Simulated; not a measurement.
## K2SnCl6 (P2_1/c): H_i (bond centre, by Cl), q = 0

Aim: the structure, spin and electronic states of H_i (bond centre, by Cl) in K2SnCl6 (P2_1/c) with charge 0. The model is a cell of 54 host atoms with 1 H put in.

Program: an electronic-structure code. Level of theory: plane-wave PAW DFT, PBEsol and LDA; relaxation and single points of a defect supercell. Results are calculated unless marked as measured.

### Step 1. The starting structure

The cell holds 55 atoms: 12 K, 6 Sn, 36 Cl and 1 H. Its edges and angles: a = 15.861 Å, b = 10.129 Å, c = 12.111 Å, α = 66.5°, β = 120.6°, γ = 106.8°. It derives from K2SnCl6 (space group P2_1/c). Nearest the centre at fractional (0.363, 0.635, 0.120): H55 at 0.00 Å, Sn17 at 1.21 Å, Cl44 at 1.24 Å, Cl47 at 2.70 Å, Cl41 at 2.71 Å, Cl22 at 2.76 Å, Cl19 at 2.77 Å, K4 at 3.45 Å.

Known beforehand: the electronic dielectric constant, 2.87, and the static one, principal values (5.71, 6.14, 6.27), from a response run on this crystal (DFPT, PBEsol) at that run's own cell.

The cell's shortest repeat is 10.1 Å.

Spin is on, and the cell's moment is fixed at 1 μB.

### Step 2. Relaxation, PBEsol

Each atom starts 0.05 Å or so off its site in a random direction. Forces are taken at one point at (¼, ¼, ¼). The electron count is odd, so at least one spin is unpaired; this run locks the moment at 1 μB.

Contents of q0_M1.relax/input.yaml:

```yaml
crystal:
  lattice:
    - [14.09296941, 7.27671079, 0.02961497]
    - [-7.0464847, 7.27671079, -0.01480748]
    - [-6.96944623, 0.0, 9.90513841]
  atoms:
    - { symbol: K, position: [0.05718115, 0.38136179, 0.7491195] }
    - { symbol: K, position: [0.39051448, 0.04802845, 0.7491195] }
    - { symbol: K, position: [0.72384781, 0.71469512, 0.7491195] }
    - { symbol: K, position: [0.27615219, 0.28530488, 0.2508805] }
    - { symbol: K, position: [0.60948552, 0.95197155, 0.2508805] }
    - { symbol: K, position: [0.94281885, 0.61863821, 0.2508805] }
    - { symbol: K, position: [0.26481919, 0.79663787, 0.2491195] }
    - { symbol: K, position: [0.59815252, 0.46330454, 0.2491195] }
    - { symbol: K, position: [0.93148586, 0.12997121, 0.2491195] }
    - { symbol: K, position: [0.06851414, 0.87002879, 0.7508805] }
    - { symbol: K, position: [0.40184748, 0.53669546, 0.7508805] }
    - { symbol: K, position: [0.73518081, 0.20336213, 0.7508805] }
    - { symbol: Sn, position: [0.16666667, 0.33333333, 0.5] }
    - { symbol: Sn, position: [0.5, 0.0, 0.5] }
    - { symbol: Sn, position: [0.83333333, 0.66666667, 0.5] }
    - { symbol: Sn, position: [0.0, 0.0, 0.0] }
    - { symbol: Sn, position: [0.33333333, 0.66666667, 0.0] }
    - { symbol: Sn, position: [0.66666667, 0.33333333, 0.0] }
    - { symbol: Cl, position: [0.16615857, 0.55672598, 0.96869942] }
    - { symbol: Cl, position: [0.4994919, 0.22339265, 0.96869942] }
    - { symbol: Cl, position: [0.83282523, 0.89005931, 0.96869942] }
    - { symbol: Cl, position: [0.29228146, 0.90087267, 0.96415907] }
    - { symbol: Cl, position: [0.62561479, 0.56753934, 0.96415907] }
    - { symbol: Cl, position: [0.95894813, 0.23420601, 0.96415907] }
    - { symbol: Cl, position: [0.18423554, 0.59287992, 0.46869942] }
    - { symbol: Cl, position: [0.51756887, 0.25954658, 0.46869942] }
    - { symbol: Cl, position: [0.8509022, 0.92621325, 0.46869942] }
    - { symbol: Cl, position: [0.1490978, 0.07378675, 0.53130058] }
    - { symbol: Cl, position: [0.48243113, 0.74045342, 0.53130058] }
    - { symbol: Cl, position: [0.81576446, 0.40712008, 0.53130058] }
    - { symbol: Cl, position: [0.3301787, 0.97666716, 0.46415907] }
    - { symbol: Cl, position: [0.66351204, 0.64333383, 0.46415907] }
    - { symbol: Cl, position: [0.99684537, 0.3100005, 0.46415907] }
    - { symbol: Cl, position: [0.00315463, 0.6899995, 0.53584093] }
    - { symbol: Cl, position: [0.33648796, 0.35666617, 0.53584093] }
    - { symbol: Cl, position: [0.6698213, 0.02333284, 0.53584093] }
    - { symbol: Cl, position: [0.27771321, 0.72975885, 0.75807086] }
    - { symbol: Cl, position: [0.61104654, 0.39642552, 0.75807086] }
    - { symbol: Cl, position: [0.94437988, 0.06309219, 0.75807086] }
    - { symbol: Cl, position: [0.04105187, 0.76579399, 0.03584093] }
    - { symbol: Cl, position: [0.37438521, 0.43246066, 0.03584093] }
    - { symbol: Cl, position: [0.70771854, 0.09912733, 0.03584093] }
    - { symbol: Cl, position: [0.05562012, 0.93690781, 0.24192914] }
    - { symbol: Cl, position: [0.38895346, 0.60357448, 0.24192914] }
    - { symbol: Cl, position: [0.72228679, 0.27024115, 0.24192914] }
    - { symbol: Cl, position: [0.16717477, 0.10994069, 0.03130058] }
    - { symbol: Cl, position: [0.5005081, 0.77660735, 0.03130058] }
    - { symbol: Cl, position: [0.83384143, 0.44327402, 0.03130058] }
    - { symbol: Cl, position: [0.22726817, 0.2802039, 0.74192914] }
    - { symbol: Cl, position: [0.5606015, 0.94687056, 0.74192914] }
    - { symbol: Cl, position: [0.89393483, 0.61353723, 0.74192914] }
    - { symbol: Cl, position: [0.10606517, 0.38646277, 0.25807086] }
    - { symbol: Cl, position: [0.4393985, 0.05312944, 0.25807086] }
    - { symbol: Cl, position: [0.77273183, 0.7197961, 0.25807086] }
    - { symbol: H, position: [0.363258, 0.634954, 0.120271] }
  host:
    repeats: [1, 1, 1]
    atoms:
      - { symbol: K, position: [0.05718115, 0.38136179, 0.7491195] }
      - { symbol: K, position: [0.39051448, 0.04802845, 0.7491195] }
      # ... 52 more atoms of the perfect host
basis:
  ecutwfc: 420
  xc_grid: 2
hamiltonian:
  xc: pbesol
kpoints:
  mp_grid: { grid: [1, 1, 1], shift: [0.25, 0.25, 0.25] }
magnetization:
  spin_polarized: true
  initial_magnetization: 1
  spin_locking: { lock_magnetization: hard }
scf:
  occupations: { method: fixed }
  max_iter: 80
output:
  forces: true
  charged_corrections:
    epsilon: 2.87
    static_epsilon: [[6.18, 0.0, -0.06], [0.0, 5.71, 0.0], [-0.06, 0.0, 6.23]]
    defect_position: [0.363258, 0.634954, 0.120271]
relax:
  f_tol: 0.02
  max_steps: 80
  random_displacement: { amplitude: 0.05, seed: 2943 }
checkpoint:
  write: "../q0_M1.relax.run"
  compress: false
  write_wavefunctions: true
  write_every: 100000
```

The run is started by

```bash
dft run input.yaml --threads 4 --pin off --max-ram 7536MiB --backend cpu --events-out ev --progress --plain --runs-dir out
```

Numbers of over 12 decimals in the logs are rounded to 6 here.

The program printed:

```text
[... repeated set-up lines and file paths are left out, and long positions are rounded to six places ...]
Engine: dft, aarch64-unknown-linux-gnu
Pseudopotentials: kind: paw
Pseudopotential: K, paw, valence charge 9, recommended cutoff 420 eV (normal), K.paw
Pseudopotential: Sn, paw, valence charge 14, recommended cutoff 420 eV (normal), Sn.paw
Pseudopotential: Cl, paw, valence charge 7, recommended cutoff 420 eV (normal), Cl.paw
Pseudopotential: H, paw, valence charge 1, recommended cutoff 420 eV (normal), H.paw
Functional definition: PBEsol
  exchange = pbesol_x
  correlation = pbesol_c
Crystal: 55 atoms, lattice volume = 1525.918 Å³
Basis set: ecut = 420 eV, 29843 PW (Γ), exchange–correlation on 216×144×162 points (8 copies of the dense FFT grid, shifted against one another)
Bands: 278, of which v1, the nominal top of the filled ones, is band 223 counted from 1 (222 counted from 0)
Symmetry: 1 space group operations
k-points: 1
Non-local potential: K, projectors of the file, l = 0: 3, l = 1: 2, l = 2: 2
Non-local potential: Sn, projectors of the file, l = 0: 2, l = 1: 2, l = 2: 2, l = 3: 2
Non-local potential: Cl, projectors of the file, l = 0: 2, l = 1: 2, l = 2: 2
Non-local potential: H, projectors of the file, l = 0: 2, l = 1: 1
PAW form: soft (Blöchl's): semilocal exchange-correlation on the pseudo side does not see the compensation charge
PAW frozen core: K, regenerated for the run's functional, and the local potential with it (the file was generated under x = pbe(κ = 0.804, μ = 0.219515), c = pbe(β = 0.066725))
PAW frozen core: Sn, regenerated for the run's functional, and the local potential with it (the file was generated under x = pbe(κ = 0.804, μ = 0.219515), c = pbe(β = 0.066725))
PAW frozen core: Cl, regenerated for the run's functional, and the local potential with it (the file was generated under x = pbe(κ = 0.804, μ = 0.219515), c = pbe(β = 0.066725))
PAW one-centre angular grid: K, 110 points (default); XC on 64 Gauss nodes
PAW one-centre angular grid: Sn, 590 points (default); XC on 64 Gauss nodes
PAW one-centre angular grid: Cl, 110 points (default); XC on 64 Gauss nodes
PAW one-centre angular grid: H, 110 points (default); XC on 64 Gauss nodes
Initial density: superposition of atomic densities (chi_scale 0.1, normalization cell, long waves kept (reshape's long-wave potential 0.03 eV rms))
Starting moments: Σ|m| = 1 μB on 55 of 55 sites
Initial wavefunctions: pseudopotential atomic-orbital guess
Functional: x = pbesol(κ = 0.804, μ = 0.123457), c = pbesol(β = 0.046)
SCF iter   1: F=—  HF=-92188.159316 eV  |F-HF|=—  |Δ(HF+E_count)|=         —  Δρ=2.32e-2 (↑2.21e-2 ↓2.32e-2)  dr2=4.81e1  dr2_m=6.52e-2  M=1.000 μB ∫|m|=1.066 μB  β_m=0.30  ethr=3.10e-3  ⟨swp⟩=4.0  Hψ=2226  notcnv=0  defer=100
preconditioner: auto → Resta (q_TF=auto, 2.222 Å⁻¹)  ε∞=3.3  [insulator: Δε(μ)=0.537 eV  Ē_g=10.326 eV  n_scr=288 (ndim 8)  ℏωp=15.8 eV  f_vac=0.012  ε∞_Penn≈3.3]
spin=Collinear: Resta preconditioning applied to the charge; magnetization (m = ρ↑ − ρ↓) channel mixes plain (no charge-response kernel on spin).
SCF iter   2: F=—  HF=-92176.268884 eV  |F-HF|=—  |Δ(HF+E_count)|=    1.19e1  Δρ=1.44e-2 (↑1.37e-2 ↓1.44e-2)  dr2=2.06e1  dr2_m=3.59e-2  M=1.000 μB ∫|m|=1.067 μB  β_m=0.56  ethr=3.10e-3  ⟨swp⟩=3.0  Hψ=1135  notcnv=0  defer=101
SCF iter   3: F=—  HF=-92166.668992 eV  |F-HF|=—  |Δ(HF+E_count)|=    9.60e0  Δρ=3.32e-3 (↑3.27e-3 ↓3.32e-3)  dr2=1.38e0  dr2_m=2.03e-3  M=1.000 μB ∫|m|=1.086 μB  β_m=0.75  ethr=3.10e-3  ⟨swp⟩=3.0  Hψ=1132  notcnv=0  defer=107
SCF iter   4: F=—  HF=-92166.090476 eV  |F-HF|=—  |Δ(HF+E_count)|=   5.79e-1  Δρ=9.76e-4 (↑9.69e-4 ↓9.76e-4)  dr2=9.01e-2  dr2_m=6.92e-5  M=1.000 μB ∫|m|=1.097 μB  β_m=0.83  ethr=3.09e-4  ⟨swp⟩=2.0  Hψ=961  notcnv=0  defer=107
SCF iter   5: F=—  HF=-92166.094700 eV  |F-HF|=—  |Δ(HF+E_count)|=   4.22e-3  Δρ=2.43e-4 (↑2.43e-4 ↓2.39e-4)  dr2=4.80e-3  dr2_m=9.31e-6  M=1.000 μB ∫|m|=1.098 μB  β_m=0.92  ethr=2.03e-5  ⟨swp⟩=2.5  Hψ=882  notcnv=0  defer=107
SCF iter   6: F=—  HF=-92166.101364 eV  |F-HF|=—  |Δ(HF+E_count)|=   6.66e-3  Δρ=8.24e-5 (↑8.24e-5 ↓7.91e-5)  dr2=6.86e-4  dr2_m=9.48e-7  M=1.000 μB ∫|m|=1.097 μB  β_m=0.88  ethr=1.08e-6  ⟨swp⟩=2.0  Hψ=881  notcnv=0  defer=107
SCF iter   7: F=—  HF=-92166.101805 eV  |F-HF|=—  |Δ(HF+E_count)|=   4.41e-4  Δρ=2.75e-5 (↑2.75e-5 ↓2.65e-5)  dr2=8.08e-5  dr2_m=1.97e-7  M=1.000 μB ∫|m|=1.097 μB  β_m=0.94  ethr=1.54e-7  ⟨swp⟩=2.0  Hψ=878  notcnv=0  defer=107
SCF iter   8: F=—  HF=-92166.101930 eV  |F-HF|=—  |Δ(HF+E_count)|=   1.25e-4  Δρ=9.45e-6 (↑9.45e-6 ↓9.33e-6)  dr2=9.16e-6  dr2_m=7.09e-9  M=1.000 μB ∫|m|=1.097 μB  β_m=0.93  ethr=2.25e-9  ⟨swp⟩=5.0  Hψ=1977  notcnv=0
SCF iter   9: F=-92166.101945 eV  HF=-92166.101944 eV  |F-HF|=1.04e-6  |Δ(HF+E_count)|=   1.41e-5  Δρ=2.90e-6 (↑2.90e-6 ↓2.89e-6)  dr2=8.37e-7  dr2_m=4.48e-10  M=1.000 μB ∫|m|=1.097 μB  ethr=2.06e-9  ⟨swp⟩=2.0  Hψ=1698  notcnv=0
SCF 1 converged in 9 iterations: F = -92166.101945 eV  dr2 = 8.37e-7
  greatest PAW one-centre occupation: 0.997 electrons in one spin orbital (limit 2), on the Sn atom at site 16 (counted from 0), in its partial waves of l = 2
relax step   1: F+E_penalty+E_count = -92166.10194536 eV  Δ(F+E_penalty+E_count) = +0.000e0 eV  max|allowed force component| = 2.508e1 eV/Å  Δτ_max = 0.0000 Å  (9 SCF iters, dr2 threshold 1.00e-5 eV, accepted)
[... the SCF cycles and remarks between the steps are left out from here to the last step ...]
relax step   2: F+E_penalty+E_count = -92171.74314773 eV  Δ(F+E_penalty+E_count) = -5.641e0 eV  max|allowed force component| = 7.535e0 eV/Å  Δτ_max = 0.1981 Å  (6 SCF iters, dr2 threshold 1.00e-4 eV, accepted)
relax step   3: F+E_penalty+E_count = -92173.26275476 eV  Δ(F+E_penalty+E_count) = -1.520e0 eV  max|allowed force component| = 1.746e0 eV/Å  Δτ_max = 0.1946 Å  (5 SCF iters, dr2 threshold 1.00e-4 eV, accepted)
relax step   4: F+E_penalty+E_count = -92173.65620118 eV  Δ(F+E_penalty+E_count) = -3.934e-1 eV  max|allowed force component| = 7.649e-1 eV/Å  Δτ_max = 0.1947 Å  (5 SCF iters, dr2 threshold 1.00e-4 eV, accepted)
relax step   5: F+E_penalty+E_count = -92173.76494899 eV  Δ(F+E_penalty+E_count) = -1.087e-1 eV  max|allowed force component| = 4.730e-1 eV/Å  Δτ_max = 0.2000 Å  (6 SCF iters, dr2 threshold 3.66e-5 eV, accepted)
relax step   6: F+E_penalty+E_count = -92173.79678663 eV  Δ(F+E_penalty+E_count) = -3.184e-2 eV  max|allowed force component| = 1.754e-1 eV/Å  Δτ_max = 0.1438 Å  (6 SCF iters, dr2 threshold 4.30e-5 eV, accepted)
[...]
relax step  14: F+E_penalty+E_count = -92173.95415879 eV  Δ(F+E_penalty+E_count) = -7.040e-2 eV  max|allowed force component| = 2.178e-1 eV/Å  Δτ_max = 0.1961 Å  (5 SCF iters, dr2 threshold 1.00e-4 eV, accepted)
relax step  15: F+E_penalty+E_count = -92174.02285215 eV  Δ(F+E_penalty+E_count) = -6.869e-2 eV  max|allowed force component| = 1.659e-1 eV/Å  Δτ_max = 0.1951 Å  (6 SCF iters, dr2 threshold 1.08e-5 eV, accepted)
relax step  16: F+E_penalty+E_count = -92174.05325947 eV  Δ(F+E_penalty+E_count) = -3.041e-2 eV  max|allowed force component| = 1.486e-1 eV/Å  Δτ_max = 0.1951 Å  (6 SCF iters, dr2 threshold 6.26e-6 eV, accepted)
relax step  17: F+E_penalty+E_count = -92174.06389122 eV  Δ(F+E_penalty+E_count) = -1.063e-2 eV  max|allowed force component| = 1.533e-1 eV/Å  Δτ_max = 0.1216 Å  (6 SCF iters, dr2 threshold 1.28e-5 eV, accepted)
relax step  18: F+E_penalty+E_count = -92174.07887683 eV  Δ(F+E_penalty+E_count) = -1.499e-2 eV  max|allowed force component| = 7.774e-2 eV/Å  Δτ_max = 0.0544 Å  (5 SCF iters, dr2 threshold 1.89e-5 eV, accepted)
relax step  19: F+E_penalty+E_count = -92174.08344636 eV  Δ(F+E_penalty+E_count) = -4.570e-3 eV  max|allowed force component| = 6.161e-2 eV/Å  Δτ_max = 0.0416 Å  (6 SCF iters, dr2 threshold 1.55e-6 eV, accepted)
relax step  20: F+E_penalty+E_count = -92174.08583932 eV  Δ(F+E_penalty+E_count) = -2.393e-3 eV  max|allowed force component| = 6.184e-2 eV/Å  Δτ_max = 0.0312 Å  (6 SCF iters, dr2 threshold 9.75e-7 eV, accepted)
relax step  21: F+E_penalty+E_count = -92174.08840264 eV  Δ(F+E_penalty+E_count) = -2.563e-3 eV  max|allowed force component| = 1.746e-2 eV/Å  Δτ_max = 0.0524 Å  (6 SCF iters, dr2 threshold 2.40e-6 eV, accepted)
relax step  22: F+E_penalty+E_count = -92174.08840274 eV  Δ(F+E_penalty+E_count) = -1.001e-7 eV  max|allowed force component| = 1.755e-2 eV/Å  Δτ_max = 0.0000 Å  (3 SCF iters, accepted)
SCF iter   1: F=—  HF=-92174.088091 eV  |F-HF|=—  |Δ(HF+E_count)|=         —  Δρ=1.90e-4 (↑1.82e-4 ↓1.90e-4)  dr2=1.99e-3  dr2_m=1.00e-5  M=1.000 μB ∫|m|=1.104 μB  β_m=0.30  ethr=5.19e-6  ⟨swp⟩=5.0  Hψ=1369  notcnv=0  defer=107
SCF iter   2: F=—  HF=-92174.087664 eV  |F-HF|=—  |Δ(HF+E_count)|=   4.27e-4  Δρ=1.24e-4 (↑1.17e-4 ↓1.24e-4)  dr2=7.79e-4  dr2_m=5.54e-6  M=1.000 μB ∫|m|=1.104 μB  β_m=0.54  ethr=4.47e-7  ⟨swp⟩=2.0  Hψ=638  notcnv=0  defer=107
SCF iter   3: F=—  HF=-92174.087415 eV  |F-HF|=—  |Δ(HF+E_count)|=   2.49e-4  Δρ=2.42e-5 (↑2.35e-5 ↓2.42e-5)  dr2=2.33e-5  dr2_m=4.16e-7  M=1.000 μB ∫|m|=1.104 μB  β_m=0.75  ethr=1.75e-7  ⟨swp⟩=2.0  Hψ=877  notcnv=0  defer=100
SCF iter   4: F=—  HF=-92174.088867 eV  |F-HF|=—  |Δ(HF+E_count)|=   1.45e-3  Δρ=5.99e-6 (↑5.55e-6 ↓5.99e-6)  dr2=2.45e-6  dr2_m=2.35e-8  M=1.000 μB ∫|m|=1.104 μB  β_m=0.71  ethr=5.23e-9  ⟨swp⟩=2.0  Hψ=898  notcnv=0  defer=100
SCF iter   5: F=—  HF=-92174.088867 eV  |F-HF|=—  |Δ(HF+E_count)|=   1.85e-7  Δρ=1.72e-6 (↑1.72e-6 ↓1.72e-6)  dr2=2.09e-7  dr2_m=1.15e-9  M=1.000 μB ∫|m|=1.104 μB  β_m=0.86  ethr=5.50e-10  ⟨swp⟩=2.0  Hψ=877  notcnv=0  defer=100
SCF iter   6: F=-92174.088867 eV  HF=-92174.088867 eV  |F-HF|=5.59e-9  |Δ(HF+E_count)|=   1.56e-7  Δρ=5.93e-7 (↑5.59e-7 ↓5.93e-7)  dr2=2.83e-8  dr2_m=8.35e-11  M=1.000 μB ∫|m|=1.104 μB  ethr=2.25e-11  ⟨swp⟩=4.0  Hψ=1506  notcnv=0
SCF 23 converged in 6 iterations: F = -92174.088867 eV  dr2 = 2.83e-8
relax step  23: F+E_penalty+E_count = -92174.08886694 eV  Δ(F+E_penalty+E_count) = -4.642e-4 eV  max|allowed force component| = 1.554e-2 eV/Å  Δτ_max = 0.0139 Å  (6 SCF iters, accepted)
NSCF: frozen V_eff on 1 k-points
the band table was solved once a step of the walk had ended and its energy, with any forces and stress, was formed, with the checks that follow a solve (2714 applications of the Hamiltonian). They found nothing against the state; [...]
SCF converged after 6 iterations
Stability checked in part: among states of this total moment the steps that led to this state did not find it unstable. No probe was made; neither looks for a lower state of another moment (fixed_total_moment; see scf.lower_state_search)
Magnetization: 1.0000 μB (223.0000 up, 222.0000 down)
Absolute magnetization: 1.0566 μB (∫|ρ↑−ρ↓|, with the PAW one-centre terms)
Spin contamination: 0.0007 ħ² per cell (⟨S²⟩ above its minimum at these occupations)
Per-site moments (μB) at R_I (Å): [(0.000247205, 1.302631), (-0.000118203, 1.292889), (1.3038220364682673e-5, 1.301419), [... 52 left out ...]
Free energy (F): -92174.088867 eV
Harris-Foulkes:  -92174.088867 eV  (|F-HF|=5.59e-9)
Internal energy: -92174.088867 eV  (E = F + TS)
E sigma→0 (E₀):  -92174.088867 eV
Fermi energy:    3.760179 (↑ 3.760179, ↓ 1.565186) eV
--- Per-component energies (eV) ---
  E_band       = -3160.669385
  E_kinetic    = 9973.577781
  E_local      = -26171.940424  (includes V_loc(G=0)·N_el)
  E_nonlocal   = 1035.730512
  E_hartree    = 10677.400474
  E_xc         = -7685.975264
  E_vxc        = -6909.379736  (∫ρ·V_xc dr)
  E_paw        = -56675.595710  (= ΣΔE_a)
  E_vpaw       = -2443.461194  (= ΣTr[D̂ρ^β])
  E_aug_tail   = 0.002419  (compensation charges beyond the density's cutoff)
  E_ewald      = -23333.115870
  E_core_change = 5.827216  (= ΣΔE_core)
  E_smearing   = -0.000000  (= −TS)
  E_closure    = 0.000000  (closes the sum)
  Σ components = -92174.088867   (vs F -92174.088867, Δ=0.00e0)
--- Forces (eV/Å), atoms counted from 1 ---
  atom   1  K      0.00093947     0.00005357     0.00026711
  atom   2  K     -0.00051268    -0.00014840     0.00091477
  [... 1 atom left out ...]
  atom   4  K     -0.00051418    -0.00167134    -0.00111889
  [... 2 atoms left out ...]
  atom   7  K     -0.00534520     0.00057331    -0.00073434
  [... 9 atoms left out ...]
  atom  17  Sn     0.00482147    -0.00776721     0.01554510
  [... 1 atom left out ...]
  atom  19  Cl     0.00331077     0.00437493    -0.00178885
  [... 2 atoms left out ...]
  atom  22  Cl    -0.00410260     0.00375311    -0.00054082
  [... 14 atoms left out ...]
  atom  37  Cl    -0.00013396    -0.00210806    -0.00683551
  [... 3 atoms left out ...]
  atom  41  Cl    -0.00329238     0.00151680    -0.00440291
  [... 2 atoms left out ...]
  atom  44  Cl    -0.00767059    -0.00848547     0.00261266
  [... 2 atoms left out ...]
  atom  47  Cl    -0.00280125     0.00113087    -0.00630496
  [... 7 atoms left out ...]
  atom  55  H      0.01307480     0.00836195     0.00046186
  max |Σ_I F_I| component: 7.98e-5 eV/Å
--- Band table (eV) ---
  k-point 0 ↑: bands = ["-25.6717", "-25.6566", "-25.6480", "-25.6039", [... 270 left out ...] "10.2724", "10.3110", "10.3167", "10.3655"]
  k-point 0 ↓: bands = ["-25.6717", "-25.6567", "-25.6481", "-25.6039", [... 270 left out ...] "10.2765", "10.3159", "10.3265", "10.3717"]
--- Relaxed structure (23 steps of the walk, 22 accepted, 0 SCFs on fresh bases) ---
  F+E_penalty+E_count = -92174.08886694 eV   max|allowed force component| = 1.554e-2 eV/Å
  atoms:
    - { symbol: K, position: [0.048771, 0.370259, 0.737869] }
    - { symbol: K, position: [0.382946, 0.054776, 0.751066] }
    [... 1 atom left out ...]
    - { symbol: K, position: [0.272607, 0.283844, 0.236764] }
    [... 2 atoms left out ...]
    - { symbol: K, position: [0.260470, 0.808434, 0.239641] }
    [... 9 atoms left out ...]
    - { symbol: Sn, position: [0.312649, 0.658902, -0.029033] }
    [... 1 atom left out ...]
    - { symbol: Cl, position: [0.145288, 0.542634, 0.949213] }
    [... 2 atoms left out ...]
    - { symbol: Cl, position: [0.280323, 0.902323, 0.952800] }
    [... 14 atoms left out ...]
    - { symbol: Cl, position: [0.282659, 0.738603, 0.735789] }
    [... 3 atoms left out ...]
    - { symbol: Cl, position: [0.371911, 0.417737, 0.033495] }
    [... 2 atoms left out ...]
    - { symbol: Cl, position: [0.401806, 0.601522, 0.275020] }
    [... 2 atoms left out ...]
    - { symbol: Cl, position: [0.509771, 0.761167, 0.089678] }
    [... 7 atoms left out ...]
    - { symbol: H, position: [0.460760, 0.679306, 0.206274] }
```

Elapsed: 9.4 min, on 4 threads of Arm Neoverse V2, shared host; peak memory 4.5 GiB.

(Part 1 of 2 ends here.)

[Logs are printed without paths, hosts, clocks, repeated set-up lines and the standing remarks that a program may print on its own settings, such as how far it seeks lower states.]

[Hosts, paths, dates, database ids (printed as entryN), source tags and the programs' standing remarks are cut or masked in the printed files.]

[A defect's name tells the site on which it was built; relaxed atoms can leave that site.]

[For some hosts the program warned that the k-mesh of the response run may be too coarse for force constants and the static dielectric constant; such warnings are not shown here.]
